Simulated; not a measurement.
## MnS: which magnetic order is lowest

Wanted: the moments of MnS and the energy of each order that was tried.

Program: an electronic-structure code. Level of theory: PBEsol with U = 4 eV on Mn d; plane-wave spin-polarised DFT, collinear, default PAW files, self-consistent single point. Results are calculated unless marked as measured.

The database entry behind the starting cell differs from later determinations by our own check (an axis about 0.2 % short against later determinations), so it need not match the best structure at ambient conditions.

**1. Starting point**

Symmetry: Fm-3m, No. 225, cubic system. The conventional cell has a = 5.209 Å, b = 5.209 Å, c = 5.209 Å, α = 90.00°, β = 90.00°, γ = 90.00°. Mn has 6 S at 2.60 Å nearest. S has 6 Mn at 2.60 Å nearest. Farther neighbours and most contacts between anions are not listed.

**2. Run 1 (ferro +)**

The first start has every moment pointing the same way.

input.yaml reads:

```yaml
crystal:
  lattice:
    - [0.0, 2.6045, 2.6045]
    - [2.6045, 0.0, 2.6045]
    - [2.6045, 2.6045, 0.0]
  atoms:
    - { symbol: Mn, position: [0.0, 0.0, 0.0], spin: 4.5 }
    - { symbol: S, position: [0.5, 0.5, 0.5] }
magnetization:
  spin_polarized: true
kpoints:
  mp_grid: { grid: [10, 10, 10] }
hamiltonian:
  xc: pbesol
  hubbard: { sites: [{ species: Mn, l: d, u_eff: 4.0 }] }
scf:
  occupations: { method: fermi_dirac, width: 0.1 }
checkpoint:
  write: ground.run
  compress: false
  write_wavefunctions: false
  write_every: 100000
```

Launch:

```sh
$ dft run input.yaml --threads 4 --pin off --max-ram 8192MiB --backend cpu --events-out ev --progress --plain --runs-dir out
```

Numbers of over 12 decimals in the logs are rounded to 6 here.

What it wrote:

```text
Mn: projections on atomic orbitals take those of the free atom [Ne] 3s2 3p6 3d5 4s2, of charge +0.00 (hamiltonian.pseudopotentials.projection_atoms); the dataset's partial waves leave at most 9.0e-7 of an orbital's norm unspanned inside its sphere
S: projections on atomic orbitals take those of the free atom [Ne] 3s2 3p4, of charge +0.00 (hamiltonian.pseudopotentials.projection_atoms); the dataset's partial waves leave at most 1.6e-7 of an orbital's norm unspanned inside its sphere
Engine: dft, aarch64-unknown-linux-gnu
Pseudopotentials: kind: paw
Pseudopotential: Mn, paw, valence charge 15, recommended cutoff 420 eV (normal), Mn.paw
Pseudopotential: S, paw, valence charge 6, recommended cutoff 420 eV (normal), S.paw
Functional definition: PBEsol
  exchange = pbesol_x
  correlation = pbesol_c
Crystal: 2 atoms, lattice volume = 35.335 Å³
Basis set: ecut = 420 eV, 701 PW (Γ)
Bands: 17, of which v1, the nominal top of the filled ones, is band 11 counted from 1 (10 counted from 0)
Symmetry: 48 space group operations
Space group: Fm-3m (ITA 225), of the structure as read, at distance tolerance 3.3e-5 Å
Magnetic group: BNS 225.116 (UNI 1618), of the structure as read, at distance tolerance 3.3e-5 Å
k-points: 47 of 1000
Non-local potential: Mn, projectors of the file, l = 0: 3, l = 1: 2, l = 2: 3, l = 3: 1
Non-local potential: S, projectors of the file, l = 0: 2, l = 1: 2, l = 2: 2
PAW form: soft (Blöchl's): semilocal exchange-correlation on the pseudo side does not see the compensation charge
PAW frozen core: Mn, regenerated for the run's functional, and the local potential with it (the file was generated under x = pbe(κ = 0.804, μ = 0.219515), c = pbe(β = 0.066725))
PAW frozen core: S, regenerated for the run's functional, and the local potential with it (the file was generated under x = pbe(κ = 0.804, μ = 0.219515), c = pbe(β = 0.066725))
PAW one-centre angular grid: Mn, 590 points (default); XC on 64 Gauss nodes
PAW one-centre angular grid: S, 110 points (default); XC on 64 Gauss nodes
Initial density: superposition of atomic densities (chi_scale 0.1, normalization cell, long waves kept (reshape's long-wave potential 0.00 eV rms))
Starting moments: Σ|m| = 4.5 μB on 1 of 2 sites
Initial wavefunctions: pseudopotential atomic-orbital guess
Functional: x = pbesol(κ = 0.804, μ = 0.123457), c = pbesol(β = 0.046)
SCF iter   1: F=—  HF=-4753.596833 eV  |F-HF|=—  |Δ(HF+E_count)|=         —  Δρ=5.91e-2 (↑5.91e-2 ↓2.71e-2)  dr2=1.66e0  dr2_m=2.04e-1  M=4.963 μB ∫|m|=4.963 μB  β_m=1.00  ethr=3.10e-3  ⟨swp⟩=4.3  Hψ=7423  notcnv=0
preconditioner: auto → Kerker (q_TF=auto, 2.502 Å⁻¹)  [metal: Δε(μ)=0.162 eV  Ē_g=10.621 eV  σ=0.100 eV  W_gap=0.38  n_scr=14 (ndim 8)  ℏωp=22.5 eV  f_vac=0.000  D(μ)=0.27/eV (n_scr^D=0)]
spin=Collinear: Kerker preconditioning applied to the charge; magnetization (m = ρ↑ − ρ↓) channel mixes plain (no charge-response kernel on spin).
SCF iter   2: F=—  HF=-4753.504124 eV  |F-HF|=—  |Δ(HF+E_count)|=   9.27e-2  Δρ=2.31e-2 (↑2.31e-2 ↓1.26e-2)  dr2=3.62e-1  dr2_m=1.64e-2  M=4.997 μB ∫|m|=4.997 μB  β_m=1.00  ethr=3.10e-3  ⟨swp⟩=2.0  Hψ=3269  notcnv=0  defer=9
preconditioner: auto → none  [insulator: Δε(μ)=0.479 eV  Ē_g=10.766 eV  σ=0.100 eV  W_gap=0.78  n_scr=14 (ndim 8)  ℏωp=22.5 eV  f_vac=0.000  D(μ)=0.03/eV (n_scr^D=0)  ε∞_Penn≈5.4]
SCF iter   3: F=—  HF=-4753.532135 eV  |F-HF|=—  |Δ(HF+E_count)|=   2.80e-2  Δρ=6.85e-3 (↑6.85e-3 ↓5.20e-3)  dr2=3.33e-2  dr2_m=1.95e-3  M=4.999 μB ∫|m|=4.999 μB  β_m=1.00  ethr=1.72e-3  ⟨swp⟩=2.2  Hψ=2566  notcnv=0  defer=9
SCF iter   4: F=—  HF=-4753.590577 eV  |F-HF|=—  |Δ(HF+E_count)|=   5.84e-2  Δρ=3.68e-3 (↑3.68e-3 ↓2.02e-3)  dr2=3.66e-3  dr2_m=5.42e-4  M=4.999 μB ∫|m|=4.999 μB  β_m=1.00  ethr=1.59e-4  ⟨swp⟩=2.2  Hψ=3002  notcnv=0  defer=9
SCF iter   5: F=—  HF=-4753.622569 eV  |F-HF|=—  |Δ(HF+E_count)|=   3.20e-2  Δρ=7.49e-4 (↑4.37e-4 ↓7.49e-4)  dr2=1.23e-4  dr2_m=8.61e-5  M=4.999 μB ∫|m|=4.999 μB  β_m=0.30  ethr=1.74e-5  ⟨swp⟩=2.0  Hψ=3101  notcnv=0  defer=9
Mixer restart at iter 5: flushing history
spin-set hold released at iteration 5 (site moments contracting): the magnetisation degrees of freedom join the quasi-Newton model from the next iteration; the mixer history was flushed
SCF iter   6: F=—  HF=-4753.635126 eV  |F-HF|=—  |Δ(HF+E_count)|=   1.26e-2  Δρ=5.49e-4 (↑3.12e-4 ↓5.49e-4)  dr2=6.79e-5  dr2_m=4.35e-5  M=4.999 μB ∫|m|=4.999 μB  β_m=0.65  ethr=5.85e-7  ⟨swp⟩=2.3  Hψ=1854  notcnv=0  defer=9
SCF iter   7: F=—  HF=-4753.647334 eV  |F-HF|=—  |Δ(HF+E_count)|=   1.22e-2  Δρ=8.47e-5 (↑8.47e-5 ↓5.75e-5)  dr2=1.66e-6  dr2_m=1.31e-6  M=5.000 μB ∫|m|=5.000 μB  β_m=0.65  ethr=3.23e-7  ⟨swp⟩=2.0  Hψ=2601  notcnv=0  defer=8
SCF iter   8: F=—  HF=-4753.647335 eV  |F-HF|=—  |Δ(HF+E_count)|=   9.16e-7  Δρ=6.68e-5 (↑6.68e-5 ↓4.44e-5)  dr2=2.21e-6  dr2_m=3.64e-7  M=5.000 μB ∫|m|=5.000 μB  β_m=0.55  ethr=7.89e-9  ⟨swp⟩=2.0  Hψ=2571  notcnv=0  defer=8
SCF iter   9: F=—  HF=-4753.647334 eV  |F-HF|=—  |Δ(HF+E_count)|=   4.62e-7  Δρ=2.32e-5 (↑2.32e-5 ↓1.68e-5)  dr2=1.21e-7  dr2_m=8.70e-8  M=5.000 μB ∫|m|=5.000 μB  β_m=0.72  ethr=7.89e-9  ⟨swp⟩=2.0  Hψ=2290  notcnv=0  defer=8
SCF iter  10: F=-4753.647334 eV  HF=-4753.647334 eV  |F-HF|=3.16e-8  |Δ(HF+E_count)|=   6.83e-8  Δρ=9.91e-6 (↑4.62e-6 ↓9.91e-6)  dr2=5.37e-8  dr2_m=1.09e-8  M=5.000 μB ∫|m|=5.000 μB  ethr=4.76e-10  ⟨swp⟩=2.2  Hψ=2980  notcnv=0
SCF 1 converged in 10 iterations: F = -4753.647334 eV  dr2 = 5.37e-8
  greatest PAW one-centre occupation: 1.003 electrons in one spin orbital (limit 2), on the Mn atom at site 0 (counted from 0), in its partial waves of l = 1
SCF converged after 10 iterations
Magnetization: 4.9996 μB (12.9998 up, 8.0002 down)
Absolute magnetization: 4.9996 μB (∫|ρ↑−ρ↓|, with the PAW one-centre terms)
Spin contamination: 0.0112 ħ² per cell (⟨S²⟩ above its minimum at these occupations)
Per-site moments (μB) at R_I (Å): [(4.491323, 1.074356), (0.113434, 1.074356)]
Free energy (F): -4753.647334 eV
Harris-Foulkes:  -4753.647334 eV  (|F-HF|=3.16e-8)
Internal energy: -4753.646897 eV  (E = F + TS)
E sigma→0 (E₀):  -4753.647116 eV
Entropy (-TS):   -0.000437 eV (-0.218 meV/atom)
Fermi energy:    10.570878 eV
--- Per-component energies (eV) ---
  E_band       = -310.707468
  E_kinetic    = 404.825460
  E_local      = -2451.376756  (includes V_loc(G=0)·N_el)
  E_nonlocal   = 283.202272
  E_hartree    = 1001.578126
  E_xc         = -206.124890
  E_vxc        = -228.635802  (∫ρ·V_xc dr)
  E_hubbard    = 0.562271  (on-site DFT+U / exact-exchange correction)
  E_vhub       = -9.386754  (the Hubbard potential's part of the band-sum identity)
  E_paw        = -1861.430795  (= ΣΔE_a)
  E_vpaw       = -312.499372  (= ΣTr[D̂ρ^β])
  E_aug_tail   = -0.000008  (compensation charges beyond the density's cutoff)
  E_ewald      = -1925.114175
  E_core_change = 0.231600  (= ΣΔE_core)
  E_smearing   = -0.000437  (= −TS)
  E_closure    = -0.000000  (closes the sum)
  Σ components = -4753.647334   (vs F -4753.647334, Δ=0.00e0)
Occupation matrices written to <dir>
```

Run time: 2.6 s. Hardware: 4 threads of Arm Neoverse N1, shared host; peak memory 0.33 GiB.

The column dr2 measures how far the density is from self-consistency, as an energy; F and HF (Harris–Foulkes) agree once it is small.

Site moment by atom:

```tsv
atom	site moment (μB)
Mn1	4.49
S2	0.11
```

The run ends ferromagnetic, with moments up to 4.49 μB.

**3. Run 2 (antiferro q=(0,1/2,1/2) +−)**

Wavevectors q are in fractions of the reciprocal vectors of the first cell as typed.

Opposed moments come next; the k mesh has the same density, so that energies compare.

To compare like with like, the orbital state of the lowest run so far is carried over.

The cell is doubled to 4 atoms to hold this order.

input.yaml reads:

```yaml
crystal:
  lattice:
    - [0.0, 2.6045, 2.6045]
    - [5.209, 0.0, 5.209]
    - [5.209, 2.6045, 2.6045]
  atoms:
    - { symbol: Mn, position: [0.0, 0.0, 0.0], spin: 4.5 }
    - { symbol: Mn, position: [0.0, 0.5, 0.0], spin: -4.5 }
    - { symbol: S, position: [0.5, 0.0, 0.5] }
    - { symbol: S, position: [0.5, 0.5, 0.5] }
magnetization:
  spin_polarized: true
kpoints:
  mp_grid: { grid: [10, 5, 10] }
hamiltonian:
  xc: pbesol
  hubbard:
    occupation_matrices:
      a0_more:
        matrix:
          - [0.9913, 0.0, 0.0, 0.0, 0.0]
          - [0.0, 0.9977, 0.0, 0.0, 0.0]
          - [0.0, 0.0, 0.9977, 0.0, 0.0]
          - [0.0, 0.0, 0.0, 0.9913, 0.0]
          - [0.0, 0.0, 0.0, 0.0, 0.9977]
      a0_less:
        matrix:
          - [0.103, 0.0, 0.0, 0.0, 0.0]
          - [0.0, 0.0247, 0.0, 0.0, 0.0]
          - [0.0, 0.0, 0.0247, 0.0, 0.0]
          - [0.0, 0.0, 0.0, 0.103, 0.0]
          - [0.0, 0.0, 0.0, 0.0, 0.0247]
    sites:
      - { site: 0, l: d, u_eff: 4.0, starting_ns: [{ spin: up, occupation_matrix: a0_more }, { spin: down, occupation_matrix: a0_less }] }
      - { site: 1, l: d, u_eff: 4.0, starting_ns: [{ spin: up, occupation_matrix: a0_less }, { spin: down, occupation_matrix: a0_more }] }
scf:
  occupations: { method: fermi_dirac, width: 0.1 }
  lower_state_search: "off"
checkpoint:
  write: ground.run
  compress: false
  write_wavefunctions: false
  write_every: 100000
```

What it wrote:

```text
[...]
Crystal: 4 atoms, lattice volume = 70.670 Å³
Basis set: ecut = 420 eV, 1393 PW (Γ)
Bands: 31, of which v1, the nominal top of the filled ones, is band 21 counted from 1 (20 counted from 0)
Symmetry: 16 space group operations
[...]
k-points: 63 of 500
[...]
Starting moments: Σ|m| = 9 μB on 2 of 4 sites
Starting magnetic order: antiferromagnet; a translation exchanges its spin sublattices: spin-degenerate at every k-point
[...]
SCF iter   1: F=—  HF=-9507.365761 eV  |F-HF|=—  |Δ(HF+E_count)|=         —  Δρ=4.61e-2 (↑4.61e-2 ↓4.61e-2)  dr2=3.59e0  dr2_m=3.55e-1  M=0.000 μB ∫|m|=9.448 μB  β_m=1.00  ethr=3.10e-3  ⟨swp⟩=4.2  Hψ=7265  notcnv=0
[...]
spin=Collinear: Resta preconditioning applied to the charge; magnetization (m = ρ↑ − ρ↓) channel mixes plain (no charge-response kernel on spin).
SCF iter   2: F=—  HF=-9507.040594 eV  |F-HF|=—  |Δ(HF+E_count)|=   3.25e-1  Δρ=1.69e-2 (↑1.69e-2 ↓1.69e-2)  dr2=5.41e-1  dr2_m=3.93e-2  M=0.000 μB ∫|m|=9.610 μB  β_m=1.00  ethr=3.10e-3  ⟨swp⟩=2.4  Hψ=3807  notcnv=0  defer=53
[...]
SCF iter  11: F=-9507.329326 eV  HF=-9507.329326 eV  |F-HF|=4.10e-9  |Δ(HF+E_count)|=   7.06e-8  Δρ=2.80e-6 (↑2.80e-6 ↓2.80e-6)  dr2=1.52e-8  dr2_m=3.76e-10  M=0.000 μB ∫|m|=9.699 μB  ethr=2.38e-10  ⟨swp⟩=2.4  Hψ=3527  notcnv=0
SCF 1 converged in 11 iterations: F = -9507.329326 eV  dr2 = 1.52e-8
[...]
SCF converged after 11 iterations
Magnetization: 0.0000 μB (21.0000 up, 21.0000 down)
Absolute magnetization: 9.6989 μB (∫|ρ↑−ρ↓|, with the PAW one-centre terms)
[...]
Per-site moments (μB) at R_I (Å): [(4.468012, 1.074356), (-4.468012, 1.074356), (-0.036428, 1.074356), (0.036428, 1.074356)]
Free energy (F): -9507.329326 eV
[...]
Internal energy: -9507.328946 eV  (E = F + TS)
E sigma→0 (E₀):  -9507.329136 eV
Entropy (-TS):   -0.000380 eV (-0.095 meV/atom)
Fermi energy:    10.579676 eV
[...]
--- Specified on-site occupations, and those of the state reported ---
  electrons in the specified blocks: 10.5116 specified, 10.5226 found
  site 1 (l=d) ↑: largest change of an orbital's occupation 0.0034; electrons 0.2801 specified, 0.2892 found; spectral distance 0.0048
  site 0 (l=d) ↓: largest change of an orbital's occupation 0.0034; electrons 0.2801 specified, 0.2892 found; spectral distance 0.0048
[...]
Occupation matrices written to <dir>
```

The job ended after 5.7 s (4 threads; peak memory 0.54 GiB).

Site moment by atom:

```tsv
atom	site moment (μB)
Mn1	4.47
Mn2	-4.47
S3	-0.04
S4	0.04
```

The run ends antiferromagnetic, with moments up to 4.47 μB, 8.66 meV an atom below the first run in free energy.

**4. Start 3: antiferro q=(0,0,1/2) +−**

The density is converged from the given moments; the state reached depends on that start.

The shells start from the occupation matrices of the lowest run so far, in the hope that the orders share one orbital state.

This order needs a doubled cell of 4 atoms.

This run holds the same structure in another cell (b 7.367 → 3.683 Å, c 6.380 → 7.367 Å, α 30.0 → 60.0°, β 54.7 → 60.0°).

input.yaml reads:

```yaml
crystal:
  lattice:
    - [0.0, 2.6045, 2.6045]
    - [2.6045, 0.0, 2.6045]
    - [5.209, 5.209, 0.0]
  atoms:
    - { symbol: Mn, position: [0.0, 0.0, 0.0], spin: 4.5 }
    - { symbol: Mn, position: [0.0, 0.0, 0.5], spin: -4.5 }
    - { symbol: S, position: [0.5, 0.5, 0.25] }
    - { symbol: S, position: [0.5, 0.5, 0.75] }
magnetization:
  spin_polarized: true
kpoints:
  mp_grid: { grid: [10, 10, 5] }
hamiltonian:
  xc: pbesol
  hubbard:
    occupation_matrices:
      a0_more:
        matrix:
          - [0.9907, 0.0, 0.0, 0.0001, 0.0]
          - [0.0, 0.9966, 0.0, 0.0, 0.0]
          - [0.0, 0.0, 0.9976, 0.0, 0.0]
          - [0.0001, 0.0, 0.0, 0.9907, 0.0]
          - [0.0, 0.0, 0.0, 0.0, 0.9966]
      a0_less:
        matrix:
          - [0.1056, 0.0, 0.0, 0.0013, 0.0]
          - [0.0, 0.0271, 0.0, 0.0, 0.0]
          - [0.0, 0.0, 0.0253, 0.0, 0.0]
          - [0.0013, 0.0, 0.0, 0.1041, 0.0]
          - [0.0, 0.0, 0.0, 0.0, 0.0271]
    sites:
      - { site: 0, l: d, u_eff: 4.0, starting_ns: [{ spin: up, occupation_matrix: a0_more }, { spin: down, occupation_matrix: a0_less }] }
      - { site: 1, l: d, u_eff: 4.0, starting_ns: [{ spin: up, occupation_matrix: a0_less }, { spin: down, occupation_matrix: a0_more }] }
scf:
  occupations: { method: fermi_dirac, width: 0.1 }
  lower_state_search: "off"
checkpoint:
  write: ground.run
  compress: false
  write_wavefunctions: false
  write_every: 100000
```

What it wrote:

```text
[...]
Free energy (F): -9507.400890 eV
[...]
Internal energy: -9507.400889 eV  (E = F + TS)
E sigma→0 (E₀):  -9507.400890 eV
Entropy (-TS):   -0.000002 eV (-0.000 meV/atom)
Fermi energy:    10.521612 eV
[...]
--- Specified on-site occupations, and those of the state reported ---
  electrons in the specified blocks: 10.5228 specified, 10.5803 found
[...]
Occupation matrices written to <dir>
[key lines of the parts left out:]
SCF converged after 11 iterations
Magnetization: 0.0000 μB (21.0000 up, 21.0000 down)
```

It took 19 s on 4 threads; peak memory 1 GiB.

Site moment by atom:

```tsv
atom	site moment (μB)
Mn1	4.41
Mn2	-4.41
S3	0.00
S4	0.00
```

The run ends antiferromagnetic, with moments up to 4.41 μB, 26.6 meV an atom below the first run in free energy.

[end of part 1 of 2]

[Logs and program files are shortened in this print: banners, set-up blocks, solver, clock and traceback lines can be left out without a mark of their own.]

[Logs are printed without paths, hosts, clocks, repeated set-up lines and the standing remarks that a program may print on its own settings, such as how far it seeks lower states.]

[Hosts, paths, dates, database ids (printed as entryN), source tags and the programs' standing remarks are cut or masked in the printed files.]

[Where a cell is said to come from a database of computed structures, the database is the Materials Project.]
